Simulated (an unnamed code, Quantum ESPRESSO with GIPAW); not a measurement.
# Two fields, one site: δ_iso and P_Q of 23Na in NaOH

The line of one Na site of NaOH (atom 1; NaO5; site symmetry m) is simulated from calculated parameters (GIPAW shift with PBEsol, against aqueous Na+; field gradient by the unnamed code). Under fast MAS the central transition of 23Na (spin 3/2, |γ|/2π = 11.2688 MHz/T) has its centre of gravity at -9.32 ppm at 9.4 T and at 8.05 ppm at 14.1 T. The cell is the P2_1/m form of a database entry, atoms relaxed, static and at 0 K.

**Task.** Recover the isotropic shift and the quadrupolar product P_Q. What does that say of C_Q?

1. The centre of gravity is δ_cg = δ_iso − (3/40) F (P_Q/ν0)² × 10⁶, with F = [I(I+1) − 3/4]/[I²(2I−1)²] = 0.3333: a straight line in 1/ν0².

2. ν0 = 105.93 and 158.89 MHz, so 1/ν0² = 8.9122e-05 and 3.9610e-05 MHz⁻².

3. The slope is (-9.32 − 8.05) / (8.9122e-05 − 3.9610e-05) = -3.5082e+05 ppm MHz², and the intercept δ_iso = 8.05 − slope × 3.9610e-05 = 21.9 ppm.

4. P_Q = √(−slope / [(3/40) F × 10⁶]) = 3.75 MHz.

5. P_Q = |C_Q|√(1 + η²/3), so |C_Q| lies between 3.24 (η = 1) and 3.75 MHz (η = 0); the shape of the line settles η. The calculation has |C_Q| = 3.73 MHz, η_Q = 0.16 and δ_iso = 21.9 ppm. Reading the 9.4 T position as the shift would be off by -31.3 ppm.

Wall times in the study that this comes from, which may hold more runs than are used here (PBEsol, NaHO, 6 atoms, k-mesh 7×7×4), on shared hosts:

| program | run | cutoff | hardware | wall time |
| --- | --- | --- | --- | --- |
| unnamed code | SCF and fields at the nuclei | 420 eV | 4 threads of Arm Neoverse V1 | 0.89 s |

Each time is that of one step. Some steps read the files of earlier runs, which need not all be listed here.

[Hosts, paths, dates, database ids (printed as entryN), source tags and the programs' standing remarks are cut or masked in the printed files.]

[This study's Quantum ESPRESSO runs used a patched development version (8.0dev).]
